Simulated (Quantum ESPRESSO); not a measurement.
# Band extrema and thermoelectric coefficients of BeS

Wanted: the gap, valleys, effective masses and constant-relaxation-time transport of BeS.

Method: DFT PBEsol, scalar-relativistic, plane waves, PseudoDojo norm-conserving pseudopotentials, in Quantum ESPRESSO 7.5.

The database entry behind the starting cell differs from later determinations by our own check (0.1 to 0.3 % short, probably kX units), so it need not match the best structure at ambient conditions.

## Step 1: The structure

Symmetry: F-43m, No. 216, cubic system. The conventional cell has a = 4.850 Å, b = 4.850 Å, c = 4.850 Å, α = 90.00°, β = 90.00°, γ = 90.00°. Nearest to Be lie 4 S at 2.10 Å. S has 4 Be at 2.10 Å nearest. Farther neighbours and most contacts between anions are not listed.

## Step 2: A first look on a coarse mesh

A cheap first run: it tells metal from semiconductor and sets the mesh and the occupations of what follows.

probe.in

```
 &control
    calculation='scf',
    prefix='x',
    outdir='./tmp',
    pseudo_dir='./pseudo',
    tprnfor=.true.,
    tstress=.true.,
    verbosity='high',
 /
 &system
    ibrav=0,
    nat=2,
    ntyp=2,
    ecutwfc=88.0,
    occupations='smearing',
    smearing='gaussian',
    degauss=0.01,
 /
 &electrons
    conv_thr=1.0d-07,
    mixing_beta=0.7,
    electron_maxstep=100,
 /
ATOMIC_SPECIES
 Be      9.0122  Be.upf
 S      32.0600  S.upf
CELL_PARAMETERS angstrom
     0.000000000    2.425000000    2.425000000
     2.425000000    0.000000000    2.425000000
     2.425000000    2.425000000    0.000000000
ATOMIC_POSITIONS crystal
 Be     0.000000000   0.000000000   0.000000000
 S      0.750000000   0.750000000   0.750000000
K_POINTS automatic
 6 6 6 0 0 0
```

Run with:

```
$ OMP_NUM_THREADS=1 mpirun -n 4 pw.x -nk 4 -in probe.in > probe.out
```

Log:

```text
Program PWSCF v.7.5

     This program is part of the open-source Quantum ESPRESSO suite
     for quantum simulation of materials; please cite
         "P. Giannozzi et al., J. Phys.:Condens. Matter 21 395502 (2009);
         "P. Giannozzi et al., J. Phys.:Condens. Matter 29 465901 (2017);
         "P. Giannozzi et al., J. Chem. Phys. 152 154105 (2020);
     in publications or presentations arising from this work. More details at

     Message from routine setup:
     using ibrav=0 with symmetry is DISCOURAGED, use correct ibrav instead

     G-vector sticks info
     --------------------
     sticks:   dense  smooth     PW     G-vecs:    dense   smooth      PW
     Sum        1027    1027    301                21595    21595    3479

     Using Slab Decomposition

     bravais-lattice index     =            0
     lattice parameter (alat)  =       6.4808  a.u.
     unit-cell volume          =     192.4695 (a.u.)^3
     number of atoms/cell      =            2
     number of atomic types    =            2
     number of electrons       =        10.00
     number of Kohn-Sham states=            9
     kinetic-energy cutoff     =      88.0000  Ry
     charge density cutoff     =     352.0000  Ry
     scf convergence threshold =      1.0E-07
     mixing beta               =       0.7000
     number of iterations used =            8  plain     mixing
     Exchange-correlation= PBESOL
                           (   1   4  10   8   0   0   0)

     celldm(1)=   6.480755  celldm(2)=   0.000000  celldm(3)=   0.000000
     celldm(4)=   0.000000  celldm(5)=   0.000000  celldm(6)=   0.000000

     crystal axes: (cart. coord. in units of alat)
               a(1) = (   0.000000   0.707107   0.707107 )
               a(2) = (   0.707107   0.000000   0.707107 )
               a(3) = (   0.707107   0.707107   0.000000 )

     reciprocal axes: (cart. coord. in units 2 pi/alat)
               b(1) = ( -0.707107  0.707107  0.707107 )
               b(2) = (  0.707107 -0.707107  0.707107 )
               b(3) = (  0.707107  0.707107 -0.707107 )

     PseudoPot. # 1 for Be read from file:
     ./pseudo/Be.upf
     Pseudo is Norm-conserving, Zval =  4.0
     Using radial grid of 1358 points,  4 beta functions with:
                l(1) =   0
                l(2) =   0
                l(3) =   1
                l(4) =   1

     PseudoPot. # 2 for S  read from file:
     ./pseudo/S.upf
     Pseudo is Norm-conserving + core correction, Zval =  6.0
     Using radial grid of 1146 points,  6 beta functions with:
                l(1) =   0
                l(2) =   0
                l(3) =   1
                l(4) =   1
                l(5) =   2
                l(6) =   2

     atomic species   valence    mass     pseudopotential
     Be                4.00     9.01220     Be( 1.00)
     S                 6.00    32.06000     S ( 1.00)

     24 Sym. Ops. (no inversion) found

                                    s                        frac. trans.

      isym =  1     identity

 cryst.   s( 1) = (     1          0          0      )
                  (     0          1          0      )
                  (     0          0          1      )

 cart.    s( 1) = (  1.0000000 -0.0000000  0.0000000 )
                  ( -0.0000000  1.0000000  0.0000000 )
                  ( -0.0000000  0.0000000  1.0000000 )

      isym =  2     180 deg rotation - cart. axis [0,0,1]

 cryst.   s( 2) = (     0          1         -1      )
                  (     1          0         -1      )
                  (     0          0         -1      )

 cart.    s( 2) = ( -1.0000000  0.0000000  0.0000000 )
                  (  0.0000000 -1.0000000  0.0000000 )
                  (  0.0000000 -0.0000000  1.0000000 )

      isym =  3     180 deg rotation - cart. axis [0,1,0]

 cryst.   s( 3) = (     0         -1          1      )
                  (     0         -1          0      )
                  (     1         -1          0      )

 cart.    s( 3) = ( -1.0000000 -0.0000000 -0.0000000 )
                  (  0.0000000  1.0000000 -0.0000000 )
                  (  0.0000000  0.0000000 -1.0000000 )

      isym =  4     180 deg rotation - cart. axis [1,0,0]

 cryst.   s( 4) = (    -1          0          0      )
                  (    -1          0          1      )
                  (    -1          1          0      )

 cart.    s( 4) = (  1.0000000  0.0000000 -0.0000000 )
                  ( -0.0000000 -1.0000000 -0.0000000 )
                  ( -0.0000000 -0.0000000 -1.0000000 )

      isym =  5     120 deg rotation - cart. axis [-1,-1,-1]

 cryst.   s( 5) = (     0          0          1      )
[...]
cart.    s( 5) = (  0.0000000  1.0000000 -0.0000000 )
[...]
isym =  6     120 deg rotation - cart. axis [-1,1,1]

 cryst.   s( 6) = (     1         -1          0      )
[...]
cart.    s( 6) = ( -0.0000000 -1.0000000 -0.0000000 )
[...]
isym =  7     120 deg rotation - cart. axis [1,1,-1]

 cryst.   s( 7) = (    -1          1          0      )
[...]
cart.    s( 7) = ( -0.0000000  1.0000000  0.0000000 )
[...]
isym =  8     120 deg rotation - cart. axis [1,-1,1]

 cryst.   s( 8) = (     0          0         -1      )
[...]
cart.    s( 8) = (  0.0000000 -1.0000000  0.0000000 )
[...]
isym =  9     120 deg rotation - cart. axis [1,1,1]

 cryst.   s( 9) = (     0          1          0      )
[...]
cart.    s( 9) = ( -0.0000000  0.0000000  1.0000000 )
[...]
isym = 10     120 deg rotation - cart. axis [-1,1,-1]

 cryst.   s(10) = (    -1          0          1      )
[...]
cart.    s(10) = (  0.0000000 -0.0000000  1.0000000 )
[...]
isym = 11     120 deg rotation - cart. axis [1,-1,-1]

 cryst.   s(11) = (     1          0         -1      )
[...]
cart.    s(11) = (  0.0000000  0.0000000 -1.0000000 )
[...]
isym = 12     120 deg rotation - cart. axis [-1,-1,1]

 cryst.   s(12) = (     0         -1          0      )
[...]
cart.    s(12) = ( -0.0000000 -0.0000000 -1.0000000 )
[...]
isym = 13     inv. 180 deg rotation - cart. axis [1,1,0]

 cryst.   s(13) = (     1          0         -1      )
[...]
cart.    s(13) = (  0.0000000 -1.0000000  0.0000000 )
[...]
isym = 14     inv. 180 deg rotation - cart. axis [1,-1,0]

[...]
13.2443

     occupation numbers
     1.0000   1.0000   1.0000   1.0000   1.0000   0.0000   0.0000   0.0000
     0.0000

          k = 0.2357 0.2357-0.2357 (  2695 PWs)   bands (ev):

   -92.5842  -7.1158   0.8835   4.6625   4.6625  10.9011  12.0651  12.0651
    15.7281

     occupation numbers
     1.0000   1.0000   1.0000   1.0000   1.0000   0.0000   0.0000   0.0000
     0.0000

          k =-0.3536-0.3536 0.3536 (  2692 PWs)   bands (ev):

   -92.5842  -6.5822  -0.3575   4.4570   4.4570  10.8628  11.9558  11.9558
    16.4858

     occupation numbers
     1.0000   1.0000   1.0000   1.0000   1.0000   0.0000   0.0000   0.0000
     0.0000

          k = 0.2357 0.0000-0.0000 (  2694 PWs)   bands (ev):

   -92.5842  -7.7955   3.9417   4.5550   4.5550  10.3782  12.6378  12.6695
    12.6695

     occupation numbers
     1.0000   1.0000   1.0000   1.0000   1.0000   0.0000   0.0000   0.0000
     0.0000

          k = 0.3536 0.1179-0.1179 (  2693 PWs)   bands (ev):

   -92.5842  -7.1601   1.7706   3.9986   4.0307  10.5333  12.8626  13.1402
    13.5602

     occupation numbers
     1.0000   1.0000   1.0000   1.0000   1.0000   0.0000   0.0000   0.0000
     0.0000

          k =-0.2357-0.4714 0.4714 (  2668 PWs)   bands (ev):

   -92.5842  -6.4708   0.0968   3.3355   3.9398  10.7625  12.8035  13.2576
    15.2250

     occupation numbers
     1.0000   1.0000   1.0000   1.0000   1.0000   0.0000   0.0000   0.0000
     0.0000

          k =-0.1179-0.3536 0.3536 (  2690 PWs)   bands (ev):

   -92.5842  -6.6547   0.4893   3.0577   4.3933  11.2945  12.7205  12.8180
    15.6084

     occupation numbers
     1.0000   1.0000   1.0000   1.0000   1.0000   0.0000   0.0000   0.0000
     0.0000

          k = 0.0000-0.2357 0.2357 (  2690 PWs)   bands (ev):

[...]
occupation numbers
[...]
k = 0.4714 0.0000-0.0000 (  2690 PWs)   bands (ev):

[...]
occupation numbers
[...]
k =-0.1179-0.5893 0.5893 (  2678 PWs)   bands (ev):

[...]
occupation numbers
[...]
k =-0.0000-0.4714 0.4714 (  2662 PWs)   bands (ev):

[...]
occupation numbers
[...]
k =-0.7071 0.0000 0.0000 (  2698 PWs)   bands (ev):

   -92.5842  -6.0348   0.4366   2.8298   2.8298   8.4265  10.2932  18.1910
    18.1911

     occupation numbers
     1.0000   1.0000   1.0000   1.0000   1.0000   0.0000   0.0000   0.0000
     0.0000

          k =-0.2357-0.4714 0.7071 (  2692 PWs)   bands (ev):

   -92.5842  -6.5368   1.0661   2.4730   3.5623  11.1267  12.3766  13.2361
    15.7003

     occupation numbers
     1.0000   1.0000   1.0000   1.0000   1.0000   0.0000   0.0000   0.0000
     0.0000

          k =-0.1179-0.3536 0.5893 (  2684 PWs)   bands (ev):

   -92.5842  -6.1480   0.5796   2.0188   3.0775  11.5271  12.4153  14.8678
    15.6324

     occupation numbers
     1.0000   1.0000   1.0000   1.0000   1.0000   0.0000   0.0000   0.0000
     0.0000

          k =-0.7071 0.2357 0.0000 (  2680 PWs)   bands (ev):

   -92.5842  -5.9921   0.8622   2.0393   2.2549  10.4892  12.0474  15.4137
    15.8781

     occupation numbers
     1.0000   1.0000   1.0000   1.0000   1.0000   0.0000   0.0000   0.0000
     0.0000

     the Fermi energy is     7.1380 ev

!    total energy              =     -49.96133275 Ry
     estimated scf accuracy    <       0.00000005 Ry
     smearing contrib. (-TS)   =      -0.00000000 Ry
     internal energy E=F+TS    =     -49.96133275 Ry

     The total energy is F=E-TS. E is the sum of the following terms:
     one-electron contribution =     -16.17075595 Ry
     hartree contribution      =       7.52664184 Ry
     xc contribution           =     -11.10439085 Ry
     ewald contribution        =     -30.21282779 Ry

     convergence has been achieved in   5 iterations

     Forces acting on atoms (cartesian axes, Ry/au):

     atom    1 type  1   force =    -0.00000000    0.00000000    0.00000000
     atom    2 type  2   force =     0.00000000   -0.00000000   -0.00000000
     The non-local contrib.  to forces
     atom    1 type  1   force =     0.00000000    0.00000000    0.00000000
     atom    2 type  2   force =    -0.00000000   -0.00000000    0.00000000
     The ionic contribution  to forces
     atom    1 type  1   force =     0.00000000    0.00000000    0.00000000
     atom    2 type  2   force =    -0.00000000    0.00000000    0.00000000
     The local contribution  to forces
     atom    1 type  1   force =     0.00000000    0.00000000   -0.00000000
     atom    2 type  2   force =    -0.00000000   -0.00000000   -0.00000000
     The core correction contribution to forces
     atom    1 type  1   force =     0.00000000    0.00000000    0.00000000
     atom    2 type  2   force =     0.00000000   -0.00000000    0.00000000
     The Hubbard contrib.    to forces
     atom    1 type  1   force =     0.00000000    0.00000000    0.00000000
     atom    2 type  2   force =     0.00000000    0.00000000    0.00000000
     The SCF correction term to forces
     atom    1 type  1   force =    -0.00000000    0.00000000    0.00000000
     atom    2 type  2   force =     0.00000000   -0.00000000   -0.00000000

     Total force =     0.000000     Total SCF correction =     0.000000

     Computing stress (Cartesian axis) and pressure

          total   stress  (Ry/bohr**3)                   (kbar)     P=       -5.86
  -0.00003981   0.00000000   0.00000000           -5.86        0.00        0.00
   0.00000000  -0.00003981  -0.00000000            0.00       -5.86       -0.00
   0.00000000  -0.00000000  -0.00003981            0.00       -0.00       -5.86

     kinetic stress (kbar)  12773.21     -0.00     -0.00
                               -0.00  12773.21     -0.00
                               -0.00     -0.00  12773.21

     local   stress (kbar)   -866.77     -0.00     -0.00
                               -0.00   -866.77     -0.00
                               -0.00     -0.00   -866.77

     nonloc. stress (kbar)  -3667.17     -0.00      0.00
                               -0.00  -3667.17      0.00
                                0.00      0.00  -3667.17

     hartree stress (kbar)   1917.55      0.00     -0.00
                                0.00   1917.55     -0.00
                               -0.00     -0.00   1917.55

     exc-cor stress (kbar)   -993.48     -0.00      0.00
                               -0.00   -993.48      0.00
                                0.00      0.00   -993.48

     corecor stress (kbar)  -1471.94     -0.00     -0.00
                               -0.00  -1471.94     -0.00
                               -0.00     -0.00  -1471.94

     ewald   stress (kbar)  -7697.26      0.00      0.00
                                0.00  -7697.26      0.00
                                0.00      0.00  -7697.26

     hubbard stress (kbar)      0.00      0.00      0.00
                                0.00      0.00      0.00
                                0.00      0.00      0.00

     DFT-D   stress (kbar)      0.00      0.00      0.00
[...]
XDM     stress (kbar)      0.00      0.00      0.00
[...]
dft-nl  stress (kbar)      0.00      0.00      0.00
                                0.00      0.00      0.00
                                0.00      0.00      0.00

     TS-vdW  stress (kbar)      0.00      0.00      0.00
                                0.00      0.00      0.00
                                0.00      0.00      0.00

     MDB     stress (kbar)      0.00      0.00      0.00
                                0.00      0.00      0.00
                                0.00      0.00      0.00

     3D-RISM stress (kbar)      0.00      0.00      0.00
                                0.00      0.00      0.00
                                0.00      0.00      0.00

     Writing all to output data dir ./tmp/x.save/ :
     XML data file, charge density, pseudopotentials, collected wavefunctions

   JOB DONE.
```

Elapsed: 2.7 s, on 4 MPI ranks of Intel Xeon Platinum 8488C (Sapphire Rapids), shared host; peak memory 0.08 GiB.

A gap read on the k-mesh alone can miss the band edges.

This step gave:

```yaml
free_energy: -679.7586 eV
energy_per_atom: -339.8793 eV
volume_per_atom: 14.26 Å³
pressure: -0.5860 GPa
gap_on_the_ground_state_mesh: 2.928 eV
```

The cell starts near rest (-0.6 GPa), and the mesh shows a gap of 2.93 eV.

(Continued in part 2 of 3.)

[Launcher and loader lines and one remark on files are left out of these logs.]

[Logs are printed without paths, hosts, clocks, repeated set-up lines and the standing remarks that a program may print on its own settings, such as how far it seeks lower states.]

[Hosts, paths, dates, database ids (printed as entryN), source tags and the programs' standing remarks are cut or masked in the printed files.]
